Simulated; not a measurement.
## YSi2 with a Si vacancy: unfolded bands

Wanted: the spectral function A(k,E) of YSi2 with a Si vacancy along the parent's path.

Program: an electronic-structure code. Level of theory: DFT, PBEsol, plane-wave PAW, default files, scalar-relativistic. Results are calculated unless marked as measured.

Most raw output is cut from this account.

## (1) The host crystal

It takes space group C2/c (No. 15, monoclinic). Conventional cell: a = 5.614 Å, b = 5.611 Å, c = 7.798 Å, α = 90.00°, β = 110.28°, γ = 90.00°. Nearest to Y lie 12 Si at 3.04 to 3.17 Å. Si has 3 Si at 2.34 to 2.41 Å and 6 Y at 3.04 to 3.17 Å nearest. Farther neighbours are not listed.

Coordinates:

```cif
data_structure
_symmetry_space_group_name_H-M 'C2/c'
_symmetry_Int_Tables_number 15
_cell_length_a 5.6139
_cell_length_b 5.6115
_cell_length_c 7.7977
_cell_angle_alpha 90.000
_cell_angle_beta 110.284
_cell_angle_gamma 90.000
_cell_volume 230.41
loop_
_atom_site_label
_atom_site_type_symbol
_atom_site_symmetry_multiplicity
_atom_site_Wyckoff_symbol
_atom_site_fract_x
_atom_site_fract_y
_atom_site_fract_z
_atom_site_occupancy
Y1 Y 4 e 0.50000 0.12554 0.25000 1
Si1 Si 8 f 0.41720 0.62579 0.08513 1
```

## (2) The host crystal

The perfect host is the reference for the supercell.

The input, input.yaml:

```yaml
crystal:
  lattice:
    - [2.8069546507, -2.8057498162, 0.0]
    - [2.8069546507, 2.8057498162, 0.0]
    - [-2.7032998195, 0.0, 7.3141666149]
  atoms:
    - { symbol: "Y", position: [0.37445728, 0.62554272, 0.25] }
    - { symbol: "Y", position: [0.62554272, 0.37445728, 0.75] }
    - { symbol: Si, position: [0.7914055, 0.0429954, 0.08513217] }
    - { symbol: Si, position: [0.2085945, 0.9570046, 0.91486783] }
    - { symbol: Si, position: [0.9570046, 0.2085945, 0.41486783] }
    - { symbol: Si, position: [0.0429954, 0.7914055, 0.58513217] }
kpoints:
  mp_grid: { grid: [6, 6, 4] }
scf:
  occupations: { method: fermi_dirac, width: 0.05 }
  n_extra_bands: 4
hamiltonian:
  xc: pbesol
  pseudopotentials: { kind: paw }
output:
  forces: true
  stress: true
```

Started as:

```console
$ dft run input.yaml --threads 2 --pin off --max-ram 6144MiB --backend cpu --events-out ev --progress --plain --runs-dir out
```

The job ended after 3.3 s (2 threads of Arm Neoverse V2, shared host; peak memory 0.41 GiB; 6.3 s of CPU time).

Numbers from this step:

```
free energy             : -10079.9159 eV
energy at zero smearing : -10079.9072 eV
smearing term TS        : 0.01738 eV
Fermi energy            : 10.77 eV
symmetry operations     : 4
pressure                : -2.346 GPa
```

Forces of up to 0.13 eV/Å remain, so this geometry is not at rest at this level. At -2.3 GPa the cell is away from the equilibrium volume of this level: left free, it would shrink.

## (3) Relaxing the atoms

System of this step: Y8Si15. The cell holds 23 atoms: 8 Y and 15 Si. Its edges and angles: a = 7.835 Å, b = 7.938 Å, c = 8.873 Å, α = 116.5°, β = 109.6°, γ = 74.8°. It derives from YSi2. How the cell was made: vacancy; removed: Si. Nearest the centre at fractional (0.585, 0.364, 0.521): Si20 at 2.34 Å, Si21 at 2.35 Å, Si11 at 2.41 Å, Y2 at 3.04 Å, Y3 at 3.05 Å, Y1 at 3.06 Å, Y4 at 3.07 Å, Y7 at 3.14 Å.

Atoms near a foreign or missing neighbour move off the ideal sites, so they are relaxed first.

The input, input.yaml:

```yaml
crystal:
  lattice:
    - [-0.1036548312, -2.8057498162, -7.3141666149]
    - [-5.6139093014, -5.6114996324, 0.0]
    - [-2.8069546507, 8.4172494486, 0.0]
  atoms:
    - { symbol: "Y", position: [0.75, 0.46861432, 0.31277136] }
    - { symbol: "Y", position: [0.75, 0.96861432, 0.31277136] }
    - { symbol: "Y", position: [0.75, 0.21861432, 0.81277136] }
    - { symbol: "Y", position: [0.75, 0.71861432, 0.81277136] }
    - { symbol: "Y", position: [0.25, 0.78138568, 0.18722864] }
    - { symbol: "Y", position: [0.25, 0.28138568, 0.18722864] }
    - { symbol: "Y", position: [0.25, 0.53138568, 0.68722864] }
    - { symbol: "Y", position: [0.25, 0.03138568, 0.68722864] }
    - { symbol: Si, position: [0.91486783, 0.57321701, 0.10429725] }
    - { symbol: Si, position: [0.91486783, 0.07321701, 0.10429725] }
    - { symbol: Si, position: [0.91486783, 0.32321701, 0.60429725] }
    - { symbol: Si, position: [0.91486783, 0.82321701, 0.60429725] }
    - { symbol: Si, position: [0.08513217, 0.67678299, 0.39570275] }
    - { symbol: Si, position: [0.08513217, 0.17678299, 0.39570275] }
    - { symbol: Si, position: [0.08513217, 0.42678299, 0.89570275] }
    - { symbol: Si, position: [0.08513217, 0.92678299, 0.89570275] }
    - { symbol: Si, position: [0.58513217, 0.613885515, 0.0214977] }
    - { symbol: Si, position: [0.58513217, 0.113885515, 0.0214977] }
    - { symbol: Si, position: [0.58513217, 0.863885515, 0.5214977] }
    - { symbol: Si, position: [0.41486783, 0.636114485, 0.4785023] }
    - { symbol: Si, position: [0.41486783, 0.136114485, 0.4785023] }
    - { symbol: Si, position: [0.41486783, 0.386114485, 0.9785023] }
    - { symbol: Si, position: [0.41486783, 0.886114485, 0.9785023] }
kpoints:
  mp_grid: { grid: [4, 4, 4] }
scf:
  occupations: { method: fermi_dirac, width: 0.05 }
  n_extra_bands: 24
hamiltonian:
  xc: pbesol
  pseudopotentials: { kind: paw }
output:
  forces: true
relax:
  f_tol: 0.04
  max_steps: 40
```

Elapsed: 3.6 min, on 2 threads; peak memory 1.5 GiB; 7.1 min of CPU time.

Relaxation path:

```
step  energy less that of the first step (eV)  largest force component (eV/Å)
   1                                   0.0000                          0.7227
   2                                  -0.2490                          0.3618
   3                                  -0.3237                          0.1013
   4                                  -0.3322                          0.0307
```

The atoms that moved most (Å):

```
atom      dx      dy      dz  length
Si20   0.151   0.157  -0.165   0.273
Si11   0.039  -0.023   0.236   0.241
Si21  -0.131  -0.119  -0.105   0.206
Si13  -0.029  -0.004  -0.143   0.146
Si15   0.041  -0.041   0.081   0.100
Si14  -0.039   0.044  -0.070   0.091
Si19   0.003   0.009   0.090   0.091
Si22   0.003   0.001   0.086   0.086
```

Numbers from this step:

| Item | Value |
| --- | --- |
| free energy | -39698.1308 eV |
| energy at zero smearing | -39698.0887 eV |
| smearing term TS | 0.08437 eV |
| Fermi energy | 10.29 eV |
| symmetry operations | 1 |

The relaxation ends 14 meV an atom lower, with a largest force component of 0.031 eV/Å.

## (4) Effective bands

The supercell folds the bands of 4 small cells together. Projecting each state on the small cell's wave vectors undoes that and gives the initial-state part of what angle-resolved photoemission maps, without matrix elements.

The input, input.yaml:

```yaml
crystal:
  lattice:
    - [-0.1036548312, -2.8057498162, -7.3141666149]
    - [-5.6139093014, -5.6114996324, 0.0]
    - [-2.8069546507, 8.4172494486, 0.0]
  atoms:
    - { symbol: "Y", position: [0.7561541105, 0.4711388771, 0.3104453204] }
    - { symbol: "Y", position: [0.7509497968, 0.9630526636, 0.3098706919] }
    - { symbol: "Y", position: [0.7522849302, 0.2147896782, 0.8163675966] }
    - { symbol: "Y", position: [0.7507180276, 0.7251051476, 0.8152329785] }
    - { symbol: "Y", position: [0.2552257189, 0.781603815, 0.1890431614] }
    - { symbol: "Y", position: [0.2446415323, 0.2806206606, 0.1832117778] }
    - { symbol: "Y", position: [0.2410122312, 0.5344562353, 0.6884969706] }
    - { symbol: "Y", position: [0.2497940264, 0.0316909304, 0.6882612982] }
    - { symbol: Si, position: [0.9190053804, 0.5768580396, 0.1098827034] }
    - { symbol: Si, position: [0.9186902015, 0.0731991605, 0.1081495219] }
    - { symbol: Si, position: [0.8825534479, 0.3235481946, 0.5910583526] }
    - { symbol: Si, position: [0.9066096506, 0.8225932902, 0.59777073] }
    - { symbol: Si, position: [0.1046508487, 0.6781636895, 0.4026345482] }
    - { symbol: Si, position: [0.0946381686, 0.1787238237, 0.4054401022] }
    - { symbol: Si, position: [0.0740887092, 0.4246439657, 0.8856897768] }
    - { symbol: Si, position: [0.0845203269, 0.9261020878, 0.8933154539] }
    - { symbol: Si, position: [0.5864400967, 0.6079093186, 0.0141938742] }
    - { symbol: Si, position: [0.587707743, 0.1199542738, 0.0295967491] }
    - { symbol: Si, position: [0.5727594144, 0.8648537643, 0.5191054084] }
    - { symbol: Si, position: [0.4373959011, 0.605883031, 0.4844552197] }
    - { symbol: Si, position: [0.429240466, 0.1569374769, 0.483067085] }
    - { symbol: Si, position: [0.4030826775, 0.3873679777, 0.9755005195] }
    - { symbol: Si, position: [0.4127044237, 0.8869183832, 0.9777124597] }
kpoints:
  mp_grid: { grid: [4, 4, 4] }
scf:
  occupations: { method: fermi_dirac, width: 0.05 }
  n_extra_bands: 24
hamiltonian:
  xc: pbesol
  pseudopotentials: { kind: paw }
output:
  forces: true
  stress: true
  dos:
    projected:
      site_lists:
        "Y": [0, 1, 2, 3, 4, 5, 6, 7]
        Si: [8, 9, 10, 11, 12, 13, 14, 15, 16, 17, 18, 19, 20, 21, 22]
    de: 0.05
    e_range: [-30, 12]
    method: { smearing: { sigma: 0.1, scheme: gaussian } }
  eigenstates:
    kpoints:
      - [0.0, 0.0, 0.0]
      - [-0.125, 0.0, 0.0]
      - [-0.25, 0.0, 0.0]
      - [-0.375, 0.0, 0.0]
      - [-0.5, 0.0, 0.0]
      - [0.4536953, -0.0926094, 0.1389141]
      # [... 35 more points ...]
      - [-0.125, 0.0, 0.25]
      - [-0.0625, 0.0, 0.125]
    e_range: [-9.0, 4.0]
    unfold: { supercell_matrix: [[0, -1, -1], [0, -2, 0], [-2, 1, 0]] }
```

Elapsed: 4.3 min, on 2 threads; peak memory 2 GiB.

Numbers from this step:

```
pressure                                       : -4.576 GPa
zero of energy                                 : Fermi level
share of occupied states in no projected shell : 0.0084 of the occupied states in the window
DOS at the Fermi level                         : 10.35 states/eV/cell
```

A(k,E), total over k along the path and E. Zero: Fermi level.

Ten even steps from '_' (0.08 eV⁻¹) to '@' (4.70 eV⁻¹), each cell a mean:
```
##%%@@@@##**++**==----::..::..--##**##==..::..::--==--====**
@@%%%%##**##%%==::::::--::....--==%%++--....::--::==**==++%%
====**==--====..........::....::==++==::::..::..::--==++**++
..----------::::........::::::::--::--::::::::..::----====::
::--....::..__::--::::::..::--==--::--==--::..::--------::..
--::......____....::::::....==**------**==::....::::::::::--
--......::..____________..::--==++==++==--::..__....::======
----::--==::..__________..::--::------::--::..__--======----
==++**==::----....______..::....::==--....::..__==++------==
++++++==--::--==--::::::--::..::==++==--::::--::....::--==++
--::::::::----::--====++==::--------------::--++......::::--
--------..::--====++++==::::::::::----::::::::==--::::--::--
........--....::::::::::::::::::--..--::::::----::::::::::::
__..____::------------------::::..__..::::::--------::....__
__________..::........::::::::::______..::::::::....__..____
____..____________________....__________....__________..____
____..::::..______________..______________....____....______
____..::::::::..____________________________..__......______
____..______..::..........____________________..____________
______________..::::::::______________________::____________
__..______________..............______..........__......____
..______________________..::..............::..__....____....
```
Columns: k along the path (Å⁻¹) from 0 to 4.61 (not evenly spaced); rows upwards: E (eV) from -8.7 to 2.68.

Peaks of A(k,E) at the labelled points: for each region the eleven nearest the zero at most, each over 6 % of that point's highest, less those above the energy where the solved bands run out; weight and spread sum the levels within three half widths or 0.3 eV, so near peaks share levels. Peaks of the spectral function, the first 40 of 71 rows:

```
point  weight on  E (eV)  A (1/eV)  weight near the peak  rms spread of levels (eV)
    Γ      total    -8.4     1.011                 0.948                      0.187
    Γ      total    -3.1     2.245                 2.227                      0.308
    Γ      total   -2.66     1.706                 2.867                      0.432
    Γ      total   -2.06      3.73                 3.023                      0.196
    Γ      total   -0.92     2.469                  2.23                      0.293
    Γ      total   -0.14     2.083                 1.868                      0.264
    Γ      total    0.58     0.837                 0.614                      0.373
    Γ      total    1.42     2.456                 4.111                       0.27
    Γ      total    1.92     5.697                 5.105                      0.295
    Γ      total    2.38      3.51                 5.777                      0.318
    A      total    -6.2     1.666                 1.426                      0.225
    A      total   -5.78     1.036                 1.426                      0.225
    A      total    -4.8      0.43                 0.216                      0.178
    A      total    -3.1     2.181                 1.566                      0.172
    A      total   -2.06     3.594                 4.083                      0.245
    A      total   -1.82     3.682                 4.118                      0.243
    A      total   -0.78      0.65                 0.314                       0.28
    A      total   -0.16     0.649                 0.554                      0.407
    A      total     1.7     4.389                 6.153                      0.338
    A      total    2.24     6.074                  6.91                      0.335
    A      total    2.72     4.354                 5.887                      0.262
  I_2      total    -8.6     0.422                 0.302                      0.215
  I_2      total   -7.28     1.764                 1.387                      0.148
  I_2      total      -6     0.437                 0.294                       0.28
  I_2      total    -5.4     0.407                 0.295                      0.413
  I_2      total   -4.46     2.338                 1.852                        0.2
  I_2      total   -3.32     3.044                 2.298                      0.198
  I_2      total   -2.72     2.588                  2.78                      0.314
  I_2      total   -1.14     0.406                 0.234                       0.28
  I_2      total    0.18     1.944                 1.553                      0.181
  I_2      total    1.06     0.685                 0.395                      0.204
  I_2      total    2.34     2.221                 2.042                      0.219
    I      total    -8.6     0.422                 0.302                      0.215
    I      total   -7.28     1.764                 1.387                      0.148
    I      total      -6     0.437                 0.294                       0.28
    I      total    -5.4     0.407                 0.295                      0.413
    I      total   -4.46     2.338                 1.852                        0.2
    I      total   -3.32     3.044                 2.298                      0.198
    I      total   -2.72     2.588                  2.78                      0.314
    I      total   -1.14     0.406                 0.234                       0.28
```

The DOS has structure finer than the step of the table below, so its rows give means over 2 eV, whole bins alone (the curve runs from -24.5 to 2.48 eV). Peaks (eV: height): total -22.6: 181; Si 3p -4.4: 10.1, -3.4: 11.4, -2.1: 9.53, 0.9: 4.69; Y 4d -2.1: 5.65, 2.4: 11.6; Si 3s -10.3: 5.54, -9.7: 4.02, -8.6: 4.48, -8.1: 3.57; Y 5s -11.2: 0.802, -8.6: 0.250, -4.5: 0.677, 2.3: 1.86.

* holds the states left over by the projection beside any projected weight of its own. Table of DOS by E, zero at the Fermi level; means over each step; values in states/eV/cell:

```
E (eV)  total   Si 3p    Y 4d   Si 3s    Y 5s   Y 5p*  Y 4p
   -22   24.0   0.422  0.0407  0.0690  0.0260       0  23.4
   -20      0       0       0       0       0       0     0
   -18      0       0       0       0       0       0     0
   -16      0       0       0       0       0       0     0
   -14      0       0       0       0       0       0     0
   -12  0.859  0.0645  0.0161   0.546   0.220  0.0127     0
   -10   5.96    1.16   0.615    3.69   0.358   0.139     0
    -8   4.24    1.46   0.582    2.05  0.0882  0.0653     0
    -6   4.05    2.17   0.460    1.22   0.138  0.0529     0
    -4   10.8    8.05    1.57   0.534   0.474   0.205     0
    -2   11.8    6.54    4.24   0.505   0.169   0.341     0
     0   10.1    3.57    4.15    1.41   0.256   0.674     0
```

Simulated valence spectra by photon energy, shown to 13 eV, since a deeper line would dwarf them at some energies; the 100 % can be that line's tail at the edge; this run's widths, added to any smearing of the DOS itself: Gaussian 0.3 eV, Lorentzian 0.1 eV. Table of intensity by binding energy, zero at the Fermi level; values in % of the maximum within 13 eV:

```
binding energy (eV)  21.2 eV  60 eV  600 eV  1486.7 eV  5950 eV
               -1.0    0.982  0.969    1.11       1.11    0.614
               -0.5     2.32   2.16    2.55       2.54     1.39
                0.0     35.4   33.1    39.6       40.3     23.2
                0.5     66.6   52.8    68.5       67.6     35.5
                1.0     73.2   48.8    66.5       60.1     23.7
                1.5     87.9   65.2    80.8       70.5     25.2
                2.0     99.7   94.7    98.8       84.1     29.6
                2.5     74.6   93.0    83.4       71.5     28.8
                3.0     41.0   71.2    54.2       46.6     21.5
                3.5     46.8   98.3    67.4       55.9     25.4
                4.0     37.5   93.5    61.4       53.2     28.6
                4.5     30.5   90.0    56.3       49.6     29.4
                5.0     14.9   44.4    29.9       29.3     21.0
                5.5     9.75   29.9    22.9       25.8     20.5
                6.0     14.6   50.8    38.8       45.3     37.6
                6.5     9.52   31.4    25.7       31.4     26.6
                7.0     10.3   33.5    28.9       36.5     31.9
                7.5     11.8   35.8    32.1       41.0     35.9
                8.0     17.8   53.1    48.7       63.0     55.8
                8.5     16.6   49.0    46.2       60.7     54.9
                9.0     13.8   40.3    38.9       51.9     47.2
                9.5     18.7   59.7    57.8       78.7     73.3
               10.0     15.5   58.0    56.4       79.3     77.0
               10.5     13.7   65.2    63.4       92.4     93.9
               11.0     4.77   35.1    33.9       51.6     56.5
               11.5        -   16.4    16.2       25.5     29.6
               12.0        -   1.83    1.92       2.99     3.24
               12.5        -  0.780   0.903       1.41     1.42
```

(Part 1 of 2 ends here.)

[Logs are printed without paths, hosts, clocks, repeated set-up lines and the standing remarks that a program may print on its own settings, such as how far it seeks lower states.]

[Hosts, paths, dates, database ids (printed as entryN), source tags and the programs' standing remarks are cut or masked in the printed files.]

[Maps of the electrostatic potential energy from the program leave out the sawtooth potential of an applied field or a dipole correction, so their vacuum need not be flat; work functions include it.]
